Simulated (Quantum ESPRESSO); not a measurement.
# Monolayer ZrS3: surface electronic structure, part 5 of 5

How far below the vacuum do the levels of monolayer ZrS3 lie, and where along the normal do they sit?

Quantum ESPRESSO 7.5; DFT, PBEsol, plane waves, ultrasoft GBRV pseudopotentials, scalar-relativistic.

So far. Step 2 (The crystal that the slab is cut from): At this level the gap is 1.05 eV on the k-mesh of the self-consistent run, which can miss the band edges.

## 6. Projected DOS and spectra (continued)

Window up to 3.3 eV. Shell moments, by row:

```tsv
element	shell	occupied states an atom	centre of occupied part (eV)	rms width of occupied part (eV)	centre up to the window's top (eV)	rms width up to the window's top (eV)
S	3s	1.587	-11.46	3.289	-10.94	4.179
S	3p	4.222	-3.256	3.155	-2.731	3.42
Zr	5s	0.4726	-8.212	5.368	-7.304	5.949
Zr	4p	5.826	-26.54	0.1456	-26.54	0.1456
Zr	5p	1.249	-9.177	5.718	-8.779	6.022
Zr	4d	2.877	-3.881	3.65	-1.005	4.252
```

Recipe: projected DOS times atomic cross section and asymmetry factor (unpolarised light, 90° from the beam), occupied states only, a Lorentzian width of 0.2 eV growing by 0.03 eV per eV of binding energy, and a resolution of 0.35 eV. Each atom is damped by exp[−depth/(λ cos θ)], θ = 60° from the normal, λ from the universal curve. Curves are cut 10 eV under the photon energy, above any shell that the free atom's threshold puts out of reach, or at the lower edge of the window: 9.6 eV at 21.2 eV, 28.6 eV at 100 eV, 28.6 eV at 1486.7 eV and 28.6 eV at 9251.7 eV. Matrix elements of the solid and inelastic losses aren't modelled, nor non-dipole terms, which matter above 3 keV.

How the area divides among the shells (%):

```tsv
shell	21.2 eV	100 eV	1486.7 eV	9251.7 eV
S 3s	0.0	24.7	22.1	29.0
S 3p	56.8	64.9	13.0	2.8
Zr 5s	0.0	0.3	0.5	1.6
Zr 4p	0.0	8.3	57.4	64.9
Zr 4d	42.9	1.7	6.5	1.1
```

Cross sections used, in Mb an electron:

```tsv
shell	21.2 eV	100 eV	1486.7 eV	9251.7 eV
S 3s	-	0.12	9.8e-4	1.0e-5
S 3p	1.1	0.13	2.5e-4	5.0e-7
Zr 5s	0.033	0.016	2.2e-4	5.6e-6
Zr 4p	-	0.067	0.0024	2.3e-5
Zr 4d	5.5	0.029	5.6e-4	8.7e-7
```

## 7. Bands by layer

The bands are solved at chosen points on the fixed potential, and their plane-wave coefficients give each state's share by layer.

File bands.in:

```
&control
  calculation = 'bands'
  prefix = 'pes'
  outdir = './tmp'
  pseudo_dir = './pp'
  verbosity = 'high'
/
&system
  ibrav = 0
  nat = 8
  ntyp = 2
  ecutwfc = 40.0
  ecutrho = 200.0
  occupations = 'smearing'
  nbnd = 38
  smearing = 'fd'
  degauss = 0.00147
/
&electrons
  conv_thr = 8e-09
  mixing_beta = 0.3
  electron_maxstep = 120
  mixing_mode = 'local-TF'
  diago_full_acc = .true.
/
ATOMIC_SPECIES
S 32.0600 s_pbesol_v1.4.uspp.F.UPF
Zr 91.2240 zr_pbesol_v1.uspp.F.UPF
CELL_PARAMETERS angstrom
 5.028247790 0.000000000 0.000000000
 0.000000000 3.573602670 0.000000000
 0.000000000 0.000000000 20.912011090
ATOMIC_POSITIONS crystal
S 0.928633100 0.250000000 0.639720190
S 0.342306940 0.250000000 0.639639850
Zr 0.135306310 0.750000000 0.565525210
S 0.635285890 0.750000000 0.523601050
S 0.135259400 0.250000000 0.476398720
Zr 0.635238980 0.250000000 0.434475060
S 0.428248470 0.750000000 0.360359250
S 0.841909760 0.750000000 0.360280670
K_POINTS crystal
48
 0.50000000 0.00000000 0.00000000 1
 0.45000000 0.00000000 0.00000000 1
 0.40000000 0.00000000 0.00000000 1
 0.35000000 0.00000000 0.00000000 1
 0.30000000 0.00000000 0.00000000 1
 0.25000000 0.00000000 0.00000000 1
 ! [... 40 more points ...]
 0.50000000 0.07142857 0.00000000 1
 0.50000000 0.03571429 0.00000000 1
```

Command:

```console
> OMP_NUM_THREADS=1 mpirun -n 8 pw.x -nk 8 -in bands.in > bands.out
```

The log of the run:

```text
[banner, memory and clock lines left out]
Program PWSCF v.7.5 starts

          URL

     Atomic positions and unit cell read from directory:
     ./tmp/pes.save/

     Message from routine setup:
     using ibrav=0 with symmetry is DISCOURAGED, use correct ibrav instead

     G-vector sticks info

     bravais-lattice index     =            0
     lattice parameter (alat)  =       9.5020  a.u.
     unit-cell volume          =    2535.8020 (a.u.)^3
     number of atoms/cell      =            8
     number of atomic types    =            2
     number of electrons       =        60.00
     number of Kohn-Sham states=           38
     kinetic-energy cutoff     =      40.0000  Ry
     charge density cutoff     =     200.0000  Ry
     Exchange-correlation= SLA  PW   PSX  PSC
                           (   1   4  10   8   0   0   0)

     celldm(1)=   9.502011  celldm(2)=   0.000000  celldm(3)=   0.000000
     celldm(4)=   0.000000  celldm(5)=   0.000000  celldm(6)=   0.000000

     crystal axes: (cart. coord. in units of alat)
               a(1) = (   1.000000   0.000000   0.000000 )
               a(2) = (   0.000000   0.710705   0.000000 )
               a(3) = (   0.000000   0.000000   4.158906 )

     reciprocal axes: (cart. coord. in units 2 pi/alat)
               b(1) = (  1.000000  0.000000  0.000000 )
               b(2) = (  0.000000  1.407053  0.000000 )
               b(3) = (  0.000000  0.000000  0.240448 )

     PseudoPot. # 1 for S  read from file:
     ./pp/s_pbesol_v1.4.uspp.F.UPF
     Pseudo is Ultrasoft + core correction, Zval =  6.0
     Generated by new atomic code, or converted to UPF format
     Using radial grid of  907 points,  6 beta functions with:
                l(1) =   0
                l(2) =   0
                l(3) =   1
                l(4) =   1
                l(5) =   2
                l(6) =   2
     Q(r) pseudized with  8 coefficients,  rinner =    1.300   1.300   1.300
                                                       1.300   1.300

     PseudoPot. # 2 for Zr read from file:
     ./pp/zr_pbesol_v1.uspp.F.UPF
     Pseudo is Ultrasoft + core correction, Zval = 12.0
     Generated by new atomic code, or converted to UPF format
     Using radial grid of  887 points,  6 beta functions with:
                l(1) =   0
                l(2) =   0
                l(3) =   1
                l(4) =   1
                l(5) =   2
                l(6) =   2
     Q(r) pseudized with  6 coefficients,  rinner =    1.200   1.200   1.200
                                                       1.200   1.200

     atomic species   valence    mass     pseudopotential
     S                 6.00    32.06000     S ( 1.00)
     Zr               12.00    91.22400     Zr( 1.00)

      2 Sym. Ops. (no inversion) found ( 1 have fractional translation)

                                    s                        frac. trans.

      isym =  1     identity

 cryst.   s( 1) = (     1          0          0      )
                  (     0          1          0      )
                  (     0          0          1      )

 cart.    s( 1) = (  1.0000000  0.0000000  0.0000000 )
                  (  0.0000000  1.0000000  0.0000000 )
                  (  0.0000000  0.0000000  1.0000000 )

      isym =  2     inv. 180 deg rotation - cart. axis [0,1,0]

 cryst.   s( 2) = (     1          0          0      )    f =(  0.0000000 )
                  (     0         -1          0      )       ( -0.5000000 )
                  (     0          0          1      )       (  0.0000000 )

 cart.    s( 2) = (  1.0000000  0.0000000  0.0000000 )    f =(  0.0000000 )
                  (  0.0000000 -1.0000000  0.0000000 )       ( -0.3553527 )
                  (  0.0000000  0.0000000  1.0000000 )       (  0.0000000 )

   Cartesian axes

     site n.     atom                  positions (alat units)
         1        S      tau(   1) = (   0.9286331   0.1776763   2.6605363  )
         2        S      tau(   2) = (   0.3423069   0.1776763   2.6602022  )
         3        Zr     tau(   3) = (   0.1353063   0.5330290   2.3519663  )
         4        S      tau(   4) = (   0.6352859   0.5330290   2.1776077  )
         5        S      tau(   5) = (   0.1352594   0.1776763   1.9812976  )
         6        Zr     tau(   6) = (   0.6352390   0.1776763   1.8069410  )
         7        S      tau(   7) = (   0.4282485   0.5330290   1.4987003  )
         8        S      tau(   8) = (   0.8419098   0.5330290   1.4983735  )

   Crystallographic axes

     site n.     atom                  positions (cryst. coord.)
         1        S      tau(   1) = (  0.9286331  0.2500000  0.6397202  )
         2        S      tau(   2) = (  0.3423069  0.2500000  0.6396399  )
         3        Zr     tau(   3) = (  0.1353063  0.7500000  0.5655252  )
         4        S      tau(   4) = (  0.6352859  0.7500000  0.5236011  )
         5        S      tau(   5) = (  0.1352594  0.2500000  0.4763987  )
         6        Zr     tau(   6) = (  0.6352390  0.2500000  0.4344751  )
         7        S      tau(   7) = (  0.4282485  0.7500000  0.3603593  )
         8        S      tau(   8) = (  0.8419098  0.7500000  0.3602807  )

     number of k points=    48  Fermi-Dirac smearing, width (Ry)=  0.0015
                       cart. coord. in units 2pi/alat
        k(    1) = (   0.5000000   0.0000000   0.0000000), wk =   0.0416667
        k(    2) = (   0.4500000   0.0000000   0.0000000), wk =   0.0416667
        k(    3) = (   0.4000000   0.0000000   0.0000000), wk =   0.0416667
        k(    4) = (   0.3500000   0.0000000   0.0000000), wk =   0.0416667
        k(    5) = (   0.3000000   0.0000000   0.0000000), wk =   0.0416667
        k(    6) = (   0.2500000   0.0000000   0.0000000), wk =   0.0416667
        k(    7) = (   0.2000000   0.0000000   0.0000000), wk =   0.0416667
        k(    8) = (   0.1500000   0.0000000   0.0000000), wk =   0.0416667
        k(    9) = (   0.1000000   0.0000000   0.0000000), wk =   0.0416667
        k(   10) = (   0.0500000   0.0000000   0.0000000), wk =   0.0416667
[...]
cryst. coord.
[...]
k(   44) = (   0.5000000   0.1785714   0.0000000), wk =   0.0416667
        k(   45) = (   0.5000000   0.1428571   0.0000000), wk =   0.0416667
        k(   46) = (   0.5000000   0.1071429   0.0000000), wk =   0.0416667
        k(   47) = (   0.5000000   0.0714286   0.0000000), wk =   0.0416667
        k(   48) = (   0.5000000   0.0357143   0.0000000), wk =   0.0416667

     Dense  grid:   121153 G-vectors     FFT dimensions: (  45,  32, 180)

     Smooth grid:    86751 G-vectors     FFT dimensions: (  40,  30, 160)

     Dynamical RAM for                 wfc:       6.28 MB

     Dynamical RAM for     wfc (w. buffer):       6.28 MB

     Dynamical RAM for           str. fact:       3.70 MB

     Dynamical RAM for           local pot:       0.00 MB

     Dynamical RAM for          nlocal pot:      23.80 MB

     Dynamical RAM for                qrad:       2.27 MB

     Dynamical RAM for          rho,v,vnew:      11.48 MB

     Dynamical RAM for           G-vectors:       7.59 MB

     Dynamical RAM for          h,s,v(r/c):       0.26 MB

     Dynamical RAM for          <psi|beta>:       0.08 MB

     Dynamical RAM for                 psi:      12.56 MB

     Dynamical RAM for                hpsi:      12.56 MB

     Dynamical RAM for                spsi:      12.56 MB

     Dynamical RAM for      wfcinit/wfcrot:      12.60 MB

     Dynamical RAM for           addusdens:      45.98 MB

     The potential is recalculated from file :
     ./tmp/pes.save/charge-density

     negative rho (up, down):  1.273E-01 0.000E+00
     Starting wfcs are   50 randomized atomic wfcs

     Band Structure Calculation
     Davidson diagonalization with overlap

     Computing kpt #:     1  of     6 on this pool

     Computing kpt #:     2  of     6 on this pool

     Computing kpt #:     3  of     6 on this pool

     Computing kpt #:     4  of     6 on this pool

     Computing kpt #:     5  of     6 on this pool

     Computing kpt #:     6  of     6 on this pool

     ethr =  1.33E-11,  avg # of iterations = 73.2

     End of band structure calculation

          k = 0.5000 0.0000 0.0000 ( 10772 PWs)   bands (ev):

   -48.3678 -48.3677 -26.6036 -26.6035 -26.4382 -26.4381 -26.3779 -26.3777
   -14.6302 -14.6299 -11.9906 -11.9902 -10.9325 -10.9321  -4.6044  -4.6039
    -3.7241  -3.7238  -3.3060  -3.3050  -2.4009  -2.3989  -2.1393  -2.1366
    -1.6942  -1.6922  -0.7180  -0.7174  -0.2096  -0.2090   1.3184   1.3204
     1.6019   1.6028   2.9389   2.9399   3.9084   3.9092

          k = 0.4500 0.0000 0.0000 ( 10790 PWs)   bands (ev):

   -48.3681 -48.3674 -26.6079 -26.5991 -26.4393 -26.4371 -26.3804 -26.3747
   -14.6482 -14.6268 -12.0662 -11.9116 -10.9342 -10.8915  -4.7581  -4.4664
    -3.8227  -3.7038  -3.3117  -3.3055  -2.5559  -2.4162  -2.1009  -2.0581
    -1.7736  -1.5971  -0.7010  -0.6802  -0.2453  -0.1655   1.3281   1.4015
     1.5553   1.7174   2.8609   3.0377   3.9061   3.9109

          k = 0.4000 0.0000 0.0000 ( 10809 PWs)   bands (ev):

   -48.3684 -48.3670 -26.6119 -26.5945 -26.4403 -26.4360 -26.3826 -26.3713
   -14.6795 -14.6379 -12.1410 -11.8283 -10.8934 -10.8180  -4.9092  -4.3728
[...]
1.6116   1.9395   2.8217   3.1513   3.8961   3.9182

          k = 0.3500 0.0000 0.0000 ( 10811 PWs)   bands (ev):

[...]
1.9190   2.2749   2.8468   3.2915   3.8724   3.9357

          k = 0.3000 0.0000 0.0000 ( 10817 PWs)   bands (ev):

[...]
2.2690   2.6958   2.9494   3.4825   3.8302   3.9667

          k = 0.2500 0.0000 0.0000 ( 10849 PWs)   bands (ev):

[...]
2.5941   3.1190   3.1646   3.7475   3.7695   4.0124

          k = 0.2000 0.0000 0.0000 ( 10847 PWs)   bands (ev):

[...]
2.8637   3.3291   3.6366   3.6973   4.0645   4.0713

          k = 0.1500 0.0000 0.0000 ( 10833 PWs)   bands (ev):

[...]
3.0931   3.5467   3.6268   4.0487   4.1386   4.2785

          k = 0.1000 0.0000 0.0000 ( 10851 PWs)   bands (ev):

[...]
3.3053   3.5706   3.7372   4.2042   4.2049   4.3178

          k = 0.0500 0.0000 0.0000 ( 10861 PWs)   bands (ev):

[...]
3.4939   3.5358   3.8671   4.1573   4.2559   4.3568

[...]
k = 0.5000 0.2513 0.0000 ( 10806 PWs)   bands (ev):

[...]
2.2495   2.2515   3.2940   3.2945   3.7742   3.7749

          k = 0.5000 0.2010 0.0000 ( 10798 PWs)   bands (ev):

[...]
2.0489   2.0508   3.2361   3.2367   3.7300   3.7307

          k = 0.5000 0.1508 0.0000 ( 10800 PWs)   bands (ev):

[...]
1.8683   1.8699   3.1425   3.1433   3.7505   3.7513

          k = 0.5000 0.1005 0.0000 ( 10808 PWs)   bands (ev):

[...]
-1.7041  -1.7028  -0.7124  -0.7116  -0.3621  -0.3618   1.3628   1.3647
     1.7238   1.7251   3.0421   3.0430   3.8128   3.8136

          k = 0.5000 0.0503 0.0000 ( 10816 PWs)   bands (ev):

   -48.3676 -48.3675 -26.6028 -26.6027 -26.4420 -26.4419 -26.3773 -26.3772
   -14.6255 -14.6252 -11.9870 -11.9866 -10.9301 -10.9297  -4.5914  -4.5909
    -3.7240  -3.7238  -3.3279  -3.3269  -2.4204  -2.4191  -2.1481  -2.1459
    -1.6989  -1.6971  -0.7127  -0.7120  -0.2533  -0.2527   1.3326   1.3346
     1.6323   1.6334   2.9667   2.9678   3.8792   3.8800

     XML data file, pseudopotentials, collected wavefunctions

                                        0.00s GPU  (     341 calls)
```

It took 67 s on 8 MPI ranks of Arm Neoverse V2, shared host.

A(k,E), total over k along the path and E. Zero: valence-band maximum.

Ten even steps from '0' (0.07 eV⁻¹) to '9' (5.85 eV⁻¹), each cell a mean:
```
334555666676567777555654335433
333432111112444445654456644443
223210000123200012421111242112
123100012221000000031111113321
664322222100000000013333333466
322222221000000000000111112234
111111110000000000000000000011
233344542100000000000000000112
566679998643211111110011123565
433454347875444445544445677544
345532222468765555555556433333
775332221113566655556655556667
643332234321232222234443454566
343221112344447877778889755433
656544444333343344687776666666
344443334556654445755555676543
434323333455432235421113444444
122432222211244576443343100111
000233332333344421111110000000
000002222221110000000000000000
000000000000000000000000000000
000000000000000000000000000000
```
Columns: k along the path (Å⁻¹) from 0 to 3.01; rows upwards: E (eV) from -7.27 to 3.80.

A(k,E), top over k along the path and E. Zero: valence-band maximum.

Values in eV⁻¹, 12 rows by 16 columns, each cell a mean:
```
0.54 0.82 0.81 0.66 0.72 0.79 0.82 0.89 0.93 1.14 0.78 0.78 0.77 0.66 0.78 0.59
0.45 0.69 0.21 0.12 0.21 0.40 0.32 0.14 0.14 0.44 0.56 0.21 0.26 0.51 0.44 0.39
1.11 0.60 0.39 0.35 0.36 0.18 0.06 0.05 0.05 0.07 0.46 0.79 0.79 0.80 0.96 1.12
0.32 0.27 0.34 0.35 0.20 0.10 0.07 0.06 0.06 0.06 0.09 0.13 0.15 0.18 0.23 0.32
1.06 1.16 1.32 1.49 1.23 0.77 0.46 0.33 0.28 0.21 0.20 0.18 0.21 0.35 0.78 1.03
0.66 0.70 0.65 0.51 0.76 1.10 1.08 0.83 0.80 0.81 0.84 0.90 0.98 1.03 0.84 0.68
1.05 0.59 0.38 0.33 0.30 0.28 0.53 0.80 0.81 0.75 0.68 0.78 0.75 0.98 1.06 1.19
0.98 0.84 0.68 0.65 0.60 0.54 0.52 0.71 0.85 1.15 1.85 1.95 1.85 1.28 1.02 0.93
0.88 0.98 0.70 0.66 0.82 1.10 1.04 0.70 0.64 1.02 0.98 0.85 0.91 1.25 1.15 0.83
0.42 0.65 0.73 0.49 0.49 0.50 0.79 1.13 1.32 1.04 0.53 0.46 0.45 0.27 0.29 0.43
0.06 0.11 0.48 0.76 0.75 0.72 0.62 0.54 0.36 0.13 0.11 0.11 0.07 0.05 0.05 0.05
0.03 0.03 0.06 0.09 0.09 0.08 0.07 0.06 0.06 0.04 0.03 0.03 0.03 0.03 0.03 0.03
```
Columns: k along the path (Å⁻¹) from 0 to 3.01; rows upwards: E (eV) from -7.27 to 3.80.

A(k,E), middle over k along the path and E. Zero: valence-band maximum.

Ten even steps from '0' (0.03 eV⁻¹) to '9' (2.70 eV⁻¹), each cell a mean:
```
233456666676567776566764345433
332332111112454455555557754443
222210000133210011211011242112
111100012221000000000000013311
443322222200000000000000001244
222222221000000000000000000112
000111110000000000000000000000
122335641000000000000000000011
333356677422111111110000112343
222453336863333334443334565422
445633222478765677766666433344
777444431124555433467876555567
643333346432243222223322233456
232111112456558986432233323322
334322221123464444344444556544
232332112345544454443333454332
322124444432211112211113544333
122212222100011122344443100011
000111110000001100011110000000
000000000000000000000000000000
000000000000000000000000000000
000000000000000000000000000000
```
Columns: k along the path (Å⁻¹) from 0 to 3.01; rows upwards: E (eV) from -7.27 to 3.80.

Peaks of A(k,E) at the labelled points: for each region the eleven nearest the zero at most, each over 6 % of that point's highest, and the highest may be left out; weight and spread sum the levels within three half widths or 0.3 eV, so near peaks share levels. Peaks of the spectral function, the first 40 of 111 rows:

```tsv
point	weight on	E (eV)	A (1/eV)	weight near the peak	rms spread of levels (eV)
X	total	-4.65	3.5	2	0
X	total	-3.75	4.137	4	0.209
X	total	-3.37	4.194	4	0.209
X	total	-2.21	5.237	6	0.292
X	total	-1.75	4.287	4	0.222
X	total	-0.75	3.957	4	0.254
X	total	-0.27	3.874	4	0.254
X	total	1.31	4.544	4	0.141
X	total	1.51	4.546	4	0.141
X	total	2.89	3.475	2	0.001
X	top	-4.65	1.064	0.603	0
X	top	-3.75	1.349	1.413	0.208
X	top	-3.37	1.546	1.413	0.208
X	top	-2.39	1.45	1.125	0.131
X	top	-2.23	1.465	1.586	0.285
X	top	-1.75	1.068	1.015	0.221
X	top	-0.75	1.444	1.441	0.254
X	top	-0.27	1.337	1.441	0.254
X	top	1.31	1.689	1.412	0.14
X	top	2.89	0.974	0.556	0.001
X	middle	-4.65	1.373	0.794	0
X	middle	-3.77	1.439	1.175	0.203
X	middle	-3.37	1.101	1.175	0.203
X	middle	-2.21	2.311	2.827	0.297
X	middle	-1.75	2.151	1.969	0.221
X	middle	-0.75	1.069	1.117	0.252
X	middle	-0.27	1.2	1.117	0.252
X	middle	1.55	1.548	1.176	0.132
X	middle	2.89	1.526	0.889	0.001
Γ	total	-4.57	2.242	3	0.427
Γ	total	-4.07	2.321	3	0.435
Γ	total	-3.47	3.537	2	0.028
Γ	total	-2.49	2.162	2	0.241
Γ	total	-2.03	2.195	2	0.241
Γ	total	-1.25	2.349	1	0
Γ	total	-0.45	6.437	6	0.189
Γ	total	0.91	2.081	2	0.295
Γ	total	1.49	1.966	2	0.295
Γ	total	3.53	3.971	4	0.251
Γ	top	-5.13	0.721	0.833	0.339
```

States with weight above 0.08 nearest the zero at X of the zone, within the window kept, -6.0 to 3.8 eV (levels that the program groups as degenerate share a row):

```tsv
E (eV)	weight, total	weight, top	weight, middle
-2.44	1.00	0.29	0.43
-2.18	1.00	0.28	0.45
-2.18	1.00	0.28	0.45
-1.74	1.00	0.23	0.54
-1.73	1.00	0.23	0.54
-0.76	2.00	0.75	0.49
-0.25	2.00	0.69	0.62
1.28	1.00	0.44	0.19
1.28	1.00	0.37	0.19
1.56	2.00	0.60	0.79
```

States with weight above 0.08 nearest the zero at Γ of the zone, within the window kept, -6.0 to 3.8 eV (levels that the program groups as degenerate share a row):

```tsv
E (eV)	weight, total	weight, top	weight, middle
-2.02	1.00	0.13	0.74
-1.25	1.00	0.23	0.55
-0.63	1.00	0.36	0.28
-0.52	1.00	0.41	0.17
-0.43	1.00	0.47	0.07
-0.38	1.00	0.44	0.12
-0.16	1.00	0.14	0.71
-0.10	1.00	0.08	0.83
0.92	1.00	0.26	0.48
1.51	1.00	0.27	0.46
```

States with weight above 0.08 nearest the zero at Y of the zone, within the window kept, -6.0 to 3.8 eV (levels that the program groups as degenerate share a row):

```tsv
E (eV)	weight, total	weight, top	weight, middle
-5.47	2.00	0.90	0.20
-4.92	2.00	0.90	0.20
-4.01	2.00	0.52	0.97
-3.11	2.00	0.61	0.77
-3.04	2.00	0.20	1.60
-1.89	2.00	0.89	0.21
-1.69	2.00	0.22	1.56
-0.87	2.00	0.71	0.57
3.32	2.00	0.55	0.89
3.64	2.00	0.43	1.14
```

States with weight above 0.08 nearest the zero at S of the zone, within the window kept, -6.0 to 3.8 eV (levels that the program groups as degenerate share a row):

```tsv
E (eV)	weight, total	weight, top	weight, middle
-3.92	2.00	0.65	0.70
-3.45	2.00	0.64	0.71
-3.19	2.00	0.93	0.13
-2.79	2.00	0.98	0.04
-2.10	2.00	0.24	1.51
-1.64	2.00	0.47	1.07
-1.09	2.00	0.67	0.66
1.53	2.00	0.94	0.12
3.24	2.00	0.47	1.06
3.63	2.00	0.46	1.08
```

## 8. Results

| Property | Result |
| --- | --- |
| ionisation potential | 5.88 eV |
| electron affinity (Kohn–Sham) | 4.96 eV |

In words: The valence top of monolayer ZrS3 lies 5.88 eV below the vacuum and the lowest empty level 4.96 eV. The gap on the path is indirect, from a point between X and Γ to Γ. At 21.2 eV the valence spectrum has its highest listed peaks within 9.15 eV at 0.9 eV (S 3p) and 4.0 eV (S 3p). At 1486.7 eV the valence spectrum has its highest listed peaks within 13 eV at 0.9 eV (S 3p), 4.0 eV (S 3p), 10.7 eV (S 3s) and 11.6 eV (S 3s), and the deeper Zr 4p line at 26.6 eV is higher still (without the spin–orbit splitting that a measurement shows). The shell named is the one with most of the intensity, cross sections included, not always the one with most states there. The structure comes from a computed Materials Project entry, not from a measurement. The affinity uses the Kohn–Sham gap, which is too small, so the true affinity is lower and the true ionisation potential usually higher.

[Logs are printed without paths, hosts, clocks, repeated set-up lines and the standing remarks that a program may print on its own settings, such as how far it seeks lower states.]

[Hosts, paths, dates, database ids (printed as entryN), source tags and the programs' standing remarks are cut or masked in the printed files.]

[Maps of the electrostatic potential energy from the unnamed code leave out the sawtooth potential of an applied field or a dipole correction, so their vacuum need not be flat; work functions include it.]
